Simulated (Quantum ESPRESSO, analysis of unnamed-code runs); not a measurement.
## V_Br in LiBr (Fm-3m): configuration coordinates (+1/0) (Quantum ESPRESSO)

How strongly does a change of charge (+1/0) at V_Br couple to the lattice of LiBr (Fm-3m)? Model: a cell of 32 host atoms with 1 Br taken out.

Method: Quantum ESPRESSO plane-wave DFT, PBE, GBRV 1.5 PBE potentials; two charge states of a defect supercell and the line between their minima, in Quantum ESPRESSO 7.5.

Report form: the programs' logs are mostly left out.

### Step 1. The structure

The cell holds 31 atoms: 16 Li and 15 Br. Its edges and angles: a = 9.543 Å, b = 9.543 Å, c = 9.543 Å, α = 109.5°, β = 109.5°, γ = 109.5°. It derives from LiBr. Nearest the centre at fractional (0.500, 0.500, 0.500): Li12 at 2.74 Å, Li15 at 2.76 Å, Li16 at 2.76 Å, Li6 at 2.76 Å, Li10 at 2.76 Å, Li7 at 2.77 Å, Br27 at 3.88 Å, Br24 at 3.88 Å. The cell carries charge +1.

The host's cell was relaxed beforehand at this level; the supercell's shortest repeat is 9.5 Å, and it is sampled at the zone centre.

### Step 2. Relaxation at charge +1

Each charge is relaxed from slightly displaced atoms, without symmetry and at a held total moment; a net charge is offset by a uniform background.

Input file pw.in:

```
&CONTROL
  calculation = 'relax'
  prefix = 'pwscf'
  outdir = './tmp'
  pseudo_dir = './pseudo'
  tprnfor = .true.
  disk_io = 'low'
  nstep = 90
  forc_conv_thr = 0.00047
  etot_conv_thr = 0.0001
/
&SYSTEM
  ibrav = 0
  nat = 31
  ntyp = 2
  ecutwfc = 45
  ecutrho = 360
  nbnd = 84
  occupations = 'smearing'
  smearing = 'fd'
  degauss = 0.00073499
  tot_charge = 1
  nosym = .true.
/
&ELECTRONS
  conv_thr = 3d-08
  electron_maxstep = 100
  mixing_beta = 0.5
/
&IONS
  ion_dynamics = 'bfgs'
/
ATOMIC_SPECIES
Li     6.9400 li_pbe_v1.4.uspp.F.UPF
Br    79.9040 br_pbe_v1.4.uspp.F.UPF
CELL_PARAMETERS angstrom
  -5.5094140363    5.5094140363    5.5094140363
   5.5094140363   -5.5094140363    5.5094140363
   5.5094140363    5.5094140363   -5.5094140363
ATOMIC_POSITIONS crystal
Li     0.0000334986   -0.0003715110    0.0004083588
Li    -0.0019688809    0.2474376970    0.7481686855
Li     0.0011543996    0.4994118300    0.5019063173
Li     0.0011526576    0.7496411761    0.2498221687
Li     0.2486935273    0.0001036804    0.7488768491
Li     0.2475471571    0.2503235654    0.4991166329
Li     0.2457373787    0.4949046880    0.2456563977
Li     0.2486438910    0.7500492428   -0.0020454139
[... 19 atom lines left out ...]
Br     0.7503155761   -0.0005778076    0.7500665797
Br     0.7484677291    0.2497157515    0.4982148491
Br     0.7524765106    0.5002852036    0.2509836072
Br     0.7504472047    0.7495044666    0.0008770044
K_POINTS gamma
```

Run with:

```console
OMP_NUM_THREADS=1 mpirun -n 4 pw.x -in pw.in > pw.out
```

It took 2.2 min on 4 MPI ranks of Arm Neoverse V2, shared host; peak memory 1.3 GiB.

Relaxation path:

```
step  energy less that of the first step (eV)
   0                                   0.0000
   1                                  -0.0782
   2                                  -0.1571
   3                                  -0.2614
   4                                  -0.3895
   5                                  -0.5231
   6                                  -0.6012
   7                                  -0.6039
   8                                  -0.6080
   9                                  -0.6151
  10                                  -0.6239
  11                                  -0.6278
  12                                  -0.6279
```

The atoms that moved most (Å):

```
atom      dx      dy      dz  length
Li12   0.255  -0.005   0.006   0.255
Li15   0.007   0.249  -0.017   0.249
Li10  -0.247   0.002  -0.001   0.247
Li16   0.011  -0.010   0.245   0.245
 Li6  -0.008   0.015  -0.241   0.242
 Li7   0.012  -0.227   0.019   0.228
Br23  -0.058  -0.013   0.058   0.083
Br22   0.054   0.059   0.000   0.080
```

Final coordinates:

```
CELL_PARAMETERS angstrom
-5.50941 5.50941 5.50941
5.50941 -5.50941 5.50941
5.50941 5.50941 -5.50941
ATOMIC_POSITIONS crystal
Li 0.99951 0.99913 0.00007
Li 0.99812 0.24787 0.74873
Li 0.00012 0.49908 0.50077
Li 0.00064 0.74924 0.24970
Li 0.25023 0.99986 0.74956
Li 0.22701 0.22766 0.49973
Li 0.22679 0.49771 0.22613
Li 0.25008 0.75028 0.99978
Li 0.49801 0.99746 0.49971
Li 0.50025 0.22692 0.22698
Li 0.49950 0.49848 0.99941
Li 0.50045 0.77150 0.77298
Li 0.74914 0.99826 0.24999
Li 0.74970 0.24958 0.99935
Li 0.77300 0.49934 0.77169
Li 0.77263 0.77124 0.49915
Br 0.00023 0.99915 0.49993
Br 0.00872 0.25337 0.25418
Br 0.99971 0.49924 0.99971
Br 0.99186 0.74553 0.74611
Br 0.25436 0.00746 0.25407
Br 0.25427 0.25306 0.00786
Br 0.25385 0.49945 0.74640
Br 0.25422 0.74450 0.50006
Br 0.50039 0.99954 0.99972
Br 0.49994 0.25384 0.74532
Br 0.49989 0.74466 0.25427
Br 0.74606 0.99109 0.74583
Br 0.74581 0.25328 0.49964
Br 0.74623 0.49926 0.25408
Br 0.74573 0.74506 0.99172
```

Levels next to the filling edge at the end (bands from 1, the run's own zero):

```
spin  band  energy (eV)  filled by count
both    72        1.453              yes
both    73        1.453              yes
both    74        1.560              yes
both    75        1.562              yes
both    76        1.562              yes
both    77        6.006               no
both    78        7.490               no
both    79        7.992               no
both    80        7.993               no
both    81        8.160               no
```

First to last step the energy falls by 0.628 eV; the largest move, 0.25 Å, is that of Li12.

### Step 3. Relaxation at charge 0

The state with one electron more starts from the ideal cell with other random displacements.

Input file pw.in:

```
&CONTROL
  calculation = 'relax'
  prefix = 'pwscf'
  outdir = './tmp'
  pseudo_dir = './pseudo'
  tprnfor = .true.
  disk_io = 'low'
  nstep = 90
  forc_conv_thr = 0.00047
  etot_conv_thr = 0.0001
/
&SYSTEM
  ibrav = 0
  nat = 31
  ntyp = 2
  ecutwfc = 45
  ecutrho = 360
  nbnd = 85
  occupations = 'smearing'
  smearing = 'fd'
  degauss = 0.00073499
  nspin = 2
  starting_magnetization(1) = 0.1667
  starting_magnetization(2) = 0.0714
  tot_magnetization = 1
  nosym = .true.
/
&ELECTRONS
  conv_thr = 3d-08
  electron_maxstep = 100
  mixing_beta = 0.3
/
&IONS
  ion_dynamics = 'bfgs'
/
ATOMIC_SPECIES
Li     6.9400 li_pbe_v1.4.uspp.F.UPF
Br    79.9040 br_pbe_v1.4.uspp.F.UPF
CELL_PARAMETERS angstrom
  -5.5094140363    5.5094140363    5.5094140363
   5.5094140363   -5.5094140363    5.5094140363
   5.5094140363    5.5094140363   -5.5094140363
ATOMIC_POSITIONS crystal
Li     0.0007868116    0.0022264283    0.0014249158
Li    -0.0018262252    0.2459445360    0.7487146366
[... 3 atom lines left out ...]
Li     0.2506759330    0.2507161246    0.4994795231
Li     0.2484850606    0.5005999635    0.2493006041
[... 2 atom lines left out ...]
Li     0.4990339651    0.2499601092    0.2493170029
[... 1 atom line left out ...]
Li     0.4987755214    0.7447253962    0.7482548618
[... 2 atom lines left out ...]
Li     0.7495375354    0.5015897211    0.7518730244
Li     0.7501680321    0.7512778852    0.4984548911
[... 14 atom lines left out ...]
Br     0.7498240892    0.7496193161   -0.0006170955
K_POINTS gamma
```

The job ended after 4.1 min (4 MPI ranks; peak memory 1.4 GiB; 16 min of CPU time).

Step by step:

```
step  energy less that of the first step (eV)
   0                                   0.0000
   1                                  -0.0048
   2                                  -0.0098
   3                                  -0.0164
   4                                  -0.0246
   5                                  -0.0330
   6                                  -0.0375
   7                                  -0.0376
   8                                  -0.0377
   9                                  -0.0379
  10                                  -0.0382
  11                                  -0.0386
  12                                  -0.0390
```

The atoms that moved most (Å):

```
atom      dx      dy      dz  length
Br24  -0.043   0.039   0.004   0.058
Br26  -0.007  -0.028   0.040   0.049
Br22   0.034   0.027  -0.021   0.048
Br28  -0.012   0.012  -0.041   0.045
Br30   0.025   0.001  -0.031   0.040
Li12   0.036  -0.007   0.015   0.040
Br29   0.024  -0.031   0.002   0.040
Br21   0.021   0.000   0.030   0.037
```

Final coordinates:

```
CELL_PARAMETERS angstrom
-5.50941 5.50941 5.50941
5.50941 -5.50941 5.50941
5.50941 5.50941 -5.50941
ATOMIC_POSITIONS crystal
Li 0.00038 0.00043 0.99990
Li 0.99888 0.24762 0.74886
Li 0.99859 0.49807 0.49831
Li 0.00084 0.74950 0.25137
Li 0.25000 0.99939 0.74963
Li 0.24793 0.24799 0.49879
Li 0.24730 0.50062 0.24683
Li 0.24923 0.75047 0.99871
Li 0.50056 0.99908 0.49912
Li 0.49933 0.24726 0.24680
Li 0.49939 0.49919 0.99765
Li 0.49945 0.74934 0.75090
Li 0.74919 0.00074 0.24920
Li 0.74942 0.25061 0.99840
Li 0.75253 0.50120 0.75296
Li 0.75221 0.75271 0.49862
Br 0.99969 0.99970 0.49887
Br 0.00357 0.25192 0.25052
Br 0.99982 0.50000 0.99926
Br 0.99533 0.74760 0.74715
Br 0.25180 0.00422 0.25133
Br 0.25171 0.25162 0.00255
Br 0.25121 0.49910 0.74639
Br 0.25157 0.74808 0.49954
Br 0.49954 0.99961 0.99880
Br 0.50012 0.25194 0.74690
Br 0.49912 0.74769 0.25058
Br 0.74753 0.99546 0.74685
Br 0.74771 0.25167 0.49906
Br 0.74749 0.49976 0.25114
Br 0.74760 0.74789 0.99554
```

Levels next to the filling edge at the end (bands from 1, the run's own zero):

```
spin  band  energy (eV)  filled by count
  up    73        1.302              yes
  up    74        1.513              yes
  up    75        1.514              yes
  up    76        1.516              yes
  up    77        5.083              yes
  up    78        6.969               no
  up    79        7.884               no
  up    80        7.893               no
  up    81        7.899               no
  up    82        7.902               no
down    72        1.312              yes
down    73        1.312              yes
down    74        1.518              yes
down    75        1.519              yes
down    76        1.521              yes
down    77        5.822               no
down    78        7.190               no
down    79        7.907               no
down    80        7.943               no
down    81        7.946               no
```

First to last step the energy falls by 0.039 eV; the largest move, 0.06 Å, is that of Br24.

### Step 4. Single points along the line

The straight line between the two minima reduces the change of structure to one coordinate; points past both ends test how harmonic the wells are.

R(λ) = R₀ + λ (R₁ − R₀), centre of mass held: λ = 0 is the minimum of charge 0, λ = 1 that of charge +1. One of the runs, charge +1 at λ = 0:

Input file pw.in:

```
&CONTROL
  calculation = 'scf'
  prefix = 'pwscf'
  outdir = './tmp'
  pseudo_dir = './pseudo'
  tprnfor = .true.
  disk_io = 'low'
/
&SYSTEM
  ibrav = 0
  nat = 31
  ntyp = 2
  ecutwfc = 45
  ecutrho = 360
  nbnd = 84
  occupations = 'smearing'
  smearing = 'fd'
  degauss = 0.00073499
  tot_charge = 1
  nosym = .true.
/
&ELECTRONS
  conv_thr = 3d-08
  electron_maxstep = 100
  mixing_beta = 0.5
  startingpot = 'file'
  startingwfc = 'file'
/
ATOMIC_SPECIES
Li     6.9400 li_pbe_v1.4.uspp.F.UPF
Br    79.9040 br_pbe_v1.4.uspp.F.UPF
CELL_PARAMETERS angstrom
  -5.5094140363    5.5094140363    5.5094140363
   5.5094140363   -5.5094140363    5.5094140363
   5.5094140363    5.5094140363   -5.5094140363
ATOMIC_POSITIONS crystal
Li     0.0003830278    0.0004271123   -0.0000971014
Li    -0.0011168899    0.2476213981    0.7488649698
[... 3 atom lines left out ...]
Li     0.2479290112    0.2479934037    0.4987936256
Li     0.2472976627    0.5006178092    0.2468346699
[... 2 atom lines left out ...]
Li     0.4993253056    0.2472564591    0.2467975572
[... 1 atom line left out ...]
Li     0.4994518810    0.7493408200    0.7509029045
[... 2 atom lines left out ...]
Li     0.7525268653    0.5011959908    0.7529633105
Li     0.7522067303    0.7527050733    0.4986187840
[... 14 atom lines left out ...]
Br     0.7476014483    0.7478926362   -0.0044586745
K_POINTS gamma
```

It took 17 s on 4 MPI ranks; peak memory 1.2 GiB.

Energies over each state's relaxed minimum (eV):

```
   λ  Q (amu½ Å)  charge +1  charge 0
-0.4      -0.723     0.8361    0.0386
   0       0.000     0.4376    0.0000
 0.5       0.903     0.1132    0.0534
   1       1.807     0.0000    0.2305
 1.4       2.530     0.0879    0.4865
```

The 8 points took 3.3 min together.

### Step 5. Configuration-coordinate diagram

Each curve is fitted by a parabola E = ½ Ω² Q² through its minimum; S = relaxation energy / ħΩ.

ΔQ = 1.807 amu½ Å, ΔR = 0.566 Å, modal mass 10.2 amu.

```
    state  ħΩ (meV)  relaxation energy (eV)      S  largest miss (meV)
charge +1      33.2                   0.438  13.19                19.1
 charge 0      25.0                   0.231   9.22                13.6
```

### Step 6. What came out

| Quantity | Value |
| --- | --- |
| ΔQ | 1.81 amu½ Å |
| relaxation energy of charge plus 1 | 0.44 eV |
| relaxation energy of charge 0 | 0.23 eV |
| Huang–Rhys factor of charge 0 | 9.2 |

**Reading.** The change of charge moves the atoms by ΔQ = 1.81 amu½ Å, and the cell's lattice takes up 0.44 eV (charge +1) and 0.23 eV (charge 0). From the minimum of charge 0 to that of charge +1 the largest moves are 0.22 to 0.24 Å, by 6 Li atoms, 2.8 Å from the defect's centre. These are differences at fixed charge from uncorrected cell energies; ions beyond the cell can't answer, so in an ionic host they are too small. No level is placed here, since that needs the host's edges and a correction. The runs told in this session's steps took 9.7 min of wall time together, on 4 MPI ranks. Limits: one start from small random displacements, which can miss a deeper distorted minimum; one cell of 31 atoms at the zone centre, images 9.5 Å apart; that one point can miss the host's band edges, so a level near an edge may be bound by the sampling alone; PBE makes the gap too small and tends to spread out bound carriers.

[Logs are printed without paths, hosts, clocks, repeated set-up lines and the standing remarks that a program may print on its own settings, such as how far it seeks lower states.]

[Hosts, paths, dates, database ids (printed as entryN), source tags and the programs' standing remarks are cut or masked in the printed files.]
